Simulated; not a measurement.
# Charge state +2 of V_S (site 2) in SrAl2S4 (Cccm)

Aim: the structure, spin and electronic states of V_S (site 2) in SrAl2S4 (Cccm) with charge +2. The model is a cell of 56 host atoms with 1 S taken out.

Program: an electronic-structure code. Level of theory: plane-wave PAW DFT, PBEsol; relaxation and single points of a defect supercell at fixed charge in a uniform background. Results are calculated unless marked as measured.

Most raw output is cut from this account.

## 1. The starting structure

The cell holds 55 atoms: 8 Sr, 16 Al and 31 S. Its edges and angles: a = 14.695 Å, b = 11.978 Å, c = 11.937 Å, α = 75.8°, β = 52.2°, γ = 52.0°. It derives from SrAl2S4 (space group Cccm). Nearest the centre at fractional (0.417, 0.417, 0.833): Al14 at 2.27 Å, Al12 at 2.27 Å, Sr8 at 3.11 Å, Sr6 at 3.11 Å, S48 at 3.44 Å, S49 at 3.45 Å, S52 at 3.45 Å, S30 at 3.75 Å. The cell carries charge +2.

The host's dielectric constants go in as inputs: (5.15, 4.65, 4.64) for the electrons alone, (9.32, 8.46, 7.92) with the ions, computed on the host (DFPT, PBEsol).

The cell's shortest repeat is 11.8 Å.

## 2. Geometry, PBEsol

The atoms start from small random displacements, which break the site symmetry. Forces are taken at the zone centre alone. The cell holds 2 electrons fewer than the neutral one, with a uniform background that keeps it neutral on the whole.

A first try with fixed occupations did not converge (60 cycles in all, 17 s). This run has a Fermi–Dirac width of 0.01 eV.

qp2.relax_smeared/input.yaml

```yaml
crystal:
  lattice:
    - [0.0, 10.36681651, 10.41477529]
    - [5.9170856, 0.0, 10.41477529]
    - [5.9170856, 10.36681651, 0.0]
  atoms:
    - { symbol: Sr, position: [0.375, 0.875, 0.125] }
    - { symbol: Sr, position: [0.375, 0.875, 0.625] }
    - { symbol: Sr, position: [0.875, 0.375, 0.125] }
    - { symbol: Sr, position: [0.875, 0.375, 0.625] }
    - { symbol: Sr, position: [0.125, 0.625, 0.375] }
    - { symbol: Sr, position: [0.125, 0.625, 0.875] }
    - { symbol: Sr, position: [0.625, 0.125, 0.375] }
    - { symbol: Sr, position: [0.625, 0.125, 0.875] }
[... 44 atom lines left out ...]
    - { symbol: S, position: [0.41743095, 0.41743095, 0.33256905] }
    - { symbol: S, position: [0.41743095, 0.41743095, 0.83256905] }
    - { symbol: S, position: [0.91743095, 0.91743095, 0.33256905] }
    - { symbol: S, position: [0.91743095, 0.91743095, 0.83256905] }
  supercell: [1, 1, 1]
  defects: [{ vacancy: 53 }]
total_charge: 2
basis:
  ecutwfc: 420
  xc_grid: 2
hamiltonian:
  xc: pbesol
kpoints:
  mp_grid: { grid: [1, 1, 1] }
scf:
  occupations: { method: fermi_dirac, width: 0.01 }
  max_iter: 60
output:
  forces: true
  charged_corrections: { epsilon: [5.15, 4.65, 4.64], static_epsilon: [9.32, 8.46, 7.92] }
relax:
  f_tol: 0.02
  max_steps: 80
  random_displacement: { seed: 7978 }
checkpoint:
  write: "../qp2.relax_smeared.run"
  compress: false
  write_wavefunctions: true
  write_every: 100000
```

Launch:

```
dft run input.yaml --threads 4 --pin off --max-ram 6594MiB --backend cpu --events-out ev --progress --plain --runs-dir out
```

Wall time 53 s (4 threads of Arm Neoverse V2, shared host); peak memory 1.3 GiB; 3.3 min of CPU time.

Step by step:

```csv
step,energy less that of the first step (eV),largest force component (eV/Å)
1,0.0000,1.8005
2,-1.6841,1.7543
3,-2.4445,0.7329
4,-2.7333,0.4571
5,-2.8876,0.2757
6,-3.0374,0.2235
7,-3.1524,0.1503
8,-3.1572,0.1299
9,-3.1750,0.0699
10,-3.1772,0.0168
11,-3.1772,0.0168
```

The atoms that moved most (Å, from the sites as typed, ahead of the random displacement, the mean shift of all atoms taken out):

```csv
atom,dx,dy,dz,length
Al12,-0.515,-0.024,1.036,1.157
Al14,0.515,0.024,1.035,1.156
S48,0.000,0.001,0.251,0.251
Sr4,0.046,0.187,0.032,0.195
Sr2,-0.046,-0.187,0.032,0.195
Sr3,-0.107,-0.088,-0.070,0.155
Sr1,0.107,0.087,-0.071,0.155
Sr6,0.123,-0.077,-0.053,0.154
```

The largest force component ends at 0.0168 eV/Å, within the tolerance of 0.02 eV/Å. The energy fell by 3.18 eV, counted from the randomly displaced start.

Neighbours of the ideal centre at the end:

```csv
atom,distance (Å)
Sr6,3.249
Sr8,3.251
Al12,3.399
Al14,3.401
S52,3.469
S49,3.473
S48,3.690
S28,3.775
S30,3.776
S26,3.818
S32,3.824
```

## 3. Single point

The relaxed structure is kept and the sampling changed to a 2×2×2 shifted mesh. This run also reports how far each state near the gap is spread.

The sampling is now a 2×2×2 shifted mesh.

qp2.point/input.yaml

```yaml
crystal:
  checkpoint: "../qp2.relax_smeared.run"
  host: checkpoint
total_charge: 2
basis:
  ecutwfc: 420
  xc_grid: 2
hamiltonian:
  xc: pbesol
kpoints:
  mp_grid: { grid: [2, 2, 2], shift: [0.5, 0.5, 0.5] }
scf:
  occupations: { method: fermi_dirac, width: 0.01 }
  max_iter: 60
output:
  forces: true
  eigenvalues: true
  charged_corrections:
    epsilon: [5.15, 4.65, 4.64]
    static_epsilon: [9.32, 8.46, 7.92]
    defect_position: [0.419435, 0.419435, 0.830565]
  eigenstates: { localisation: true }
  populations: true
  band_densities: [{ bands: [v1, v1] }, { bands: [c1, c1] }]
  write_density: true
  write_potential: true
  volumetric_format: npy
checkpoint:
  read: "../qp2.relax_smeared.run"
  write: "../qp2.point.run"
  compress: false
  write_wavefunctions: false
  write_every: 100000
```

It took 64 s on 4 threads; peak memory 4.7 GiB.

Under PBEsol at a 2×2×2 shifted mesh the largest force component on this structure is 0.04 eV/Å.

From eigenstates.tsv, first k-point; energies on the run's zero. The participation number counts the atoms that a state is spread over, of 55; bands count from 0.

```csv
spin,band,energy (eV),occupation,participation,largest share on,share
both,150,3.877,2.00,28.4,S46,0.06
both,151,3.911,2.00,29.5,S27,0.07
both,152,4.063,2.00,24.2,S45,0.11
both,153,4.136,2.00,31.2,S47,0.07
both,154,4.173,2.00,29.9,S47,0.08
both,155,4.259,2.00,20.7,S47,0.08
both,156,7.619,0.00,15.8,Al12,0.12
both,157,8.062,0.00,28.1,Al12,0.09
both,158,8.137,0.00,31.2,Al14,0.07
both,159,8.249,0.00,31.6,Al12,0.09
both,160,8.349,0.00,34.9,Al18,0.06
```

Under PBEsol at the first k-point of a 2×2×2 shifted mesh, the highest filled state is spread over 21 of 55 atoms, and the lowest empty one, 3.36 eV above it, is spread over 16 of 55 atoms.

Valence electrons by atom (Löwdin), nearest atoms first, with the excess over far atoms of the same element, which can also hold differences between inequivalent host sites (the log counts sites from 0):

```csv
atom,distance from the centre (Å),electrons,excess
Sr6,3.25,8.304,-0.007
Sr8,3.25,8.304,-0.007
Al12,3.40,2.439,0.000
Al14,3.40,2.439,0.000
S52,3.47,6.546,0.000
S49,3.47,6.546,0.000
S48,3.69,6.456,-0.090
S28,3.77,6.520,-0.027
```

Smooth density of the highest filled band in the ac plane at fractional y = 0.417, through the centre, with atoms of Sr and Al and S within 0.45 Å of it.

Ten even steps from '0' (0.00 × 1e-2 Å⁻³) to '9' (3.70 × 1e-2 Å⁻³), each cell a mean:
```
00000000000000000000000000000000000000000
00011000000000000000000001110000012321000
00001000000000000000000001221000013652100
00000000000000000000000000011000002551131
20000000000000000000000000000000000131266
41000000000000000000000000000000000001146
21000000000000000000000000000000000000002
00000000000000000000000000000000000000000
00000000000000000000000000000000000000000
00000000000000000000000000000000000000000
00000000000000000000000000000000000000000
00000000000000000000000000000000000000000
00110000000001100000000000000000000000000
00122321000013531000000000000000000000000
00001332100014993000000000100000000000000
00000111100002593033100000000000000000000
00000000000000122179410000000000000000000
00000000000000000037630000000000000000000
00000000000000000002331000000000000000000
00000000000000000000010000000000000000000
00000000000000000000000000000000000000000
00000000000000000000000000000000000000000
00000000000000000000000000000000000000000
00000000000000000000000000000000000000000
```
Columns run along a (14.7 Å), rows up along c (11.9 Å). Atoms in or near the plane, at fractional coordinates: Sr at (0.88, 0.64), Al at (0.61, 0.12), Al at (0.71, 0.53), Al at (0.13, 0.63), S at (0.90, 0.34), S at (0.92, 0.83), S at (0.41, 0.34).

Smooth density of the lowest empty band in the ac plane at fractional y = 0.417, through the centre, with atoms of Sr and Al and S within 0.45 Å of it.

Values in units of 1e-2 Å⁻³, 13 rows by 16 columns, each cell a mean:
```
0.1 0.8 0.4 0.1 0.1 0.1 0.0 0.0 0.0 0.0 0.0 0.0 0.0 0.0 0.0 0.0
0.0 0.1 0.2 0.0 0.1 0.1 0.1 0.0 0.0 0.0 0.0 0.0 0.0 0.0 0.0 0.0
0.0 0.0 0.1 0.1 0.0 0.0 0.1 0.1 0.1 0.0 0.0 0.0 0.0 0.0 0.0 0.0
0.0 0.0 0.0 0.0 0.0 0.0 0.0 0.0 0.1 0.1 0.0 0.0 0.0 0.0 0.0 0.0
0.0 0.0 0.0 0.0 0.0 0.0 0.0 0.0 0.0 0.0 0.2 0.7 0.4 0.1 0.1 0.0
0.0 0.0 0.0 0.0 0.0 0.0 0.0 0.0 0.0 0.1 0.7 3.5 3.3 0.5 0.1 0.0
0.0 0.0 0.0 0.0 0.0 0.0 0.0 0.0 0.1 0.2 0.7 3.8 7.6 1.1 0.0 0.0
0.0 0.0 0.0 0.0 0.0 0.0 0.0 0.0 0.0 0.3 0.4 1.8 4.0 0.7 1.0 0.2
0.5 0.1 0.0 0.0 0.0 0.0 0.0 0.0 0.0 0.0 0.2 0.1 0.3 0.6 2.0 0.4
3.9 1.5 0.1 0.0 0.0 0.0 0.0 0.0 0.0 0.0 0.0 0.1 0.0 0.2 1.1 1.2
4.2 2.3 0.3 0.0 0.0 0.0 0.0 0.0 0.0 0.0 0.0 0.0 0.0 0.0 0.0 0.5
1.0 1.1 0.1 0.1 0.0 0.0 0.0 0.0 0.0 0.0 0.0 0.0 0.0 0.0 0.0 0.1
0.2 0.4 0.1 0.1 0.1 0.0 0.0 0.0 0.0 0.0 0.0 0.0 0.0 0.0 0.0 0.1
```
Columns run along a (14.7 Å), rows up along c (11.9 Å). Atoms in or near the plane, at fractional coordinates: Sr at (0.88, 0.64), Al at (0.61, 0.12), Al at (0.71, 0.53), Al at (0.13, 0.63), S at (0.90, 0.34), S at (0.92, 0.83), S at (0.41, 0.34).

Valence density in the ac plane at fractional y = 0.417, through the centre, with atoms of Sr and Al and S within 0.45 Å of it. It is the smooth field of the valence electrons, not physical close to the nuclei.

Ten steps, logarithmic in the rise over the least value, from '0' (0.0 e/Å³) to '9' (2.7 e/Å³), each cell a mean:
```
34677754321000000000134566543212234444322
23567765421000000000123566654212346676532
22346665431000000000012356664321246787764
42223455432100000000001134554322235776776
64322223321100000000000012233322224577777
65432221111000000000000011122234444457777
65544332110000000000000112222235788654566
44434443211000000000001122332224799985334
33433444321100000000011123344333589998532
33444344432100000000112233344433357998642
34555444332111000001123344333343333566543
45666543322222211101134455543234433333333
34677764322234443211124566654334555543222
23567776422245666542123566665444567776432
22346776532246787765322356665433467877753
32223455432235786677532234555432346775775
53222233322113577777643222333332224677787
64332222111111246777754322222233333456777
55444332110000013456665433322235665434555
44434543211000001234454334433235898753234
33333454421100000012333323444334799986322
33444444432100000001233333444333579997522
34555444332100000001234444443322246787533
45666543221100000001234555433222223455433
```
Columns run along a (14.7 Å), rows up along c (11.9 Å). Atoms in or near the plane, at fractional coordinates: Sr at (0.88, 0.64), Al at (0.61, 0.12), Al at (0.71, 0.53), Al at (0.13, 0.63), S at (0.90, 0.34), S at (0.92, 0.83), S at (0.41, 0.34).

## 4. A variation

The same structure is run with another model, to see what that does to the forces and levels; the change is named below.

qp2.try1/input.yaml

```yaml
crystal:
  lattice:
    - [0.0, 10.36681651, 10.41477529]
    - [5.9170856, 0.0, 10.41477529]
    - [5.9170856, 10.36681651, 0.0]
  atoms:
    - { symbol: Sr, position: [0.36673086, 0.87645074, 0.1419647] }
    - { symbol: Sr, position: [0.37135586, 0.88170065, 0.61093427] }
[... 3 atom lines left out ...]
    - { symbol: Sr, position: [0.10830057, 0.63653722, 0.88457935] }
[... 1 atom line left out ...]
    - { symbol: Sr, position: [0.63623387, 0.10850426, 0.87146005] }
[... 3 atom lines left out ...]
    - { symbol: Al, position: [0.71064398, 0.38877647, 0.52577809] }
[... 1 atom line left out ...]
    - { symbol: Al, position: [0.38859071, 0.71074573, 0.87556349] }
[... 3 atom lines left out ...]
    - { symbol: Al, position: [0.36185581, 0.12570942, 0.87856995] }
[... 7 atom lines left out ...]
    - { symbol: S, position: [0.3218179, 0.6723571, 0.59666871] }
[... 1 atom line left out ...]
    - { symbol: S, position: [0.826598, 0.18139553, 0.58599154] }
[... 1 atom line left out ...]
    - { symbol: S, position: [0.1812433, 0.82675616, 0.90668988] }
[... 1 atom line left out ...]
    - { symbol: S, position: [0.67225152, 0.32189733, 0.90990335] }
[... 15 atom lines left out ...]
    - { symbol: S, position: [0.59454236, 0.59463624, 0.65582925] }
    - { symbol: S, position: [0.08099364, 0.57171958, 0.16994802] }
[... 2 atom lines left out ...]
    - { symbol: S, position: [0.57160892, 0.08108025, 0.67801979] }
[... 2 atom lines left out ...]
    - { symbol: S, position: [0.91518449, 0.9153237, 0.83507039] }
  host:
    repeats: [1, 1, 1]
    atoms:
      - { symbol: Sr, position: [0.375, 0.875, 0.125] }
      - { symbol: Sr, position: [0.375, 0.875, 0.625] }
      # ... 54 more atoms of the perfect host
total_charge: 2
basis:
  ecutwfc: 420
  xc_grid: 2
hamiltonian:
  xc: pbesol
  dispersion: d4
kpoints:
  mp_grid: { grid: [1, 1, 1] }
scf:
  occupations: { method: fermi_dirac, width: 0.01 }
  mixing: { preconditioner: none }
  max_iter: 60
output:
  forces: true
  eigenvalues: true
  charged_corrections:
    epsilon: [5.15, 4.65, 4.64]
    static_epsilon: [9.32, 8.46, 7.92]
    defect_position: [0.419435, 0.419435, 0.830565]
```

It took 8.6 s on 4 threads; peak memory 1.2 GiB; 32 s of CPU time.

The change under test: scf.mixing.preconditioner = "none" and hamiltonian.dispersion = "d4". Keys that steer the run, such as step limits, occupations and the start, can differ too, as the input shows.

With another functional, other potentials or another cell content the total energies don't compare. The largest force component is 0.017 eV/Å.

From the caveats of place-levels on the PBEsol run of this state at a 2×2×2 shifted mesh, each cut to its opening words:

- charge +2: how wide its charge is, is not read beside other atoms or cores, and a band state would take no correction
- charge +2: its alignment with the host at atomic sites is doubtful: the mean over the far sites moves by -0.2038 eV from their farther parts to their nearer, more than [...]

## 5. Summary of results

```json
{"charge": "+2", "total moment": "none, the run has no spin polarisation", "energy gained in the first finished relaxation of this state as set up": "3.18 eV, from the randomly displaced start", "largest displacement from the ideal sites": "1.16 Å", "atoms nearest to the centre": "Sr 3.25, Sr 3.25, Al 3.40, Al 3.40, S 3.47, S 3.47 Å", "correction by place-levels, image charge and alignment (PBEsol)": "0.41 eV", "highest filled state at the first k-point": "spread over 21 of 55 atoms", "lowest empty state at the first k-point": "3.36 eV above it, spread over 16 of 55 atoms"}
```

At charge +2 the cell relaxes by 3.18 eV from its start (a figure that depends in part on that start) in its first finished relaxation; after the last one (PBEsol) atoms stand up to 1.16 Å from the ideal sites; at the first k-point the highest filled state is spread over 21 of 55 atoms and the lowest empty one lies 3.36 eV above it. place-levels (PBEsol) holds charge +2 at 0 μB, and puts (+2/+1) at 1.45 eV (no change of the lowest state) above the valence top, with a gap of 3.80 eV. The energy fell by 3.177 eV from the randomly displaced start; against the sites as typed, Al12 ends farthest off, by 1.16 Å, once the mean shift is taken out. Fixed occupations did not converge here, and a width of 0.01 eV did. Keep in mind: PBEsol makes the gap too small and tends to spread out bound carriers.

[Logs are printed without paths, hosts, clocks, repeated set-up lines and the standing remarks that a program may print on its own settings, such as how far it seeks lower states.]

[Hosts, paths, dates, database ids (printed as entryN), source tags and the programs' standing remarks are cut or masked in the printed files.]

[A defect's name tells the site on which it was built; relaxed atoms can leave that site.]

[For some hosts the program warned that the k-mesh of the response run may be too coarse for force constants and the static dielectric constant; such warnings are not shown here.]
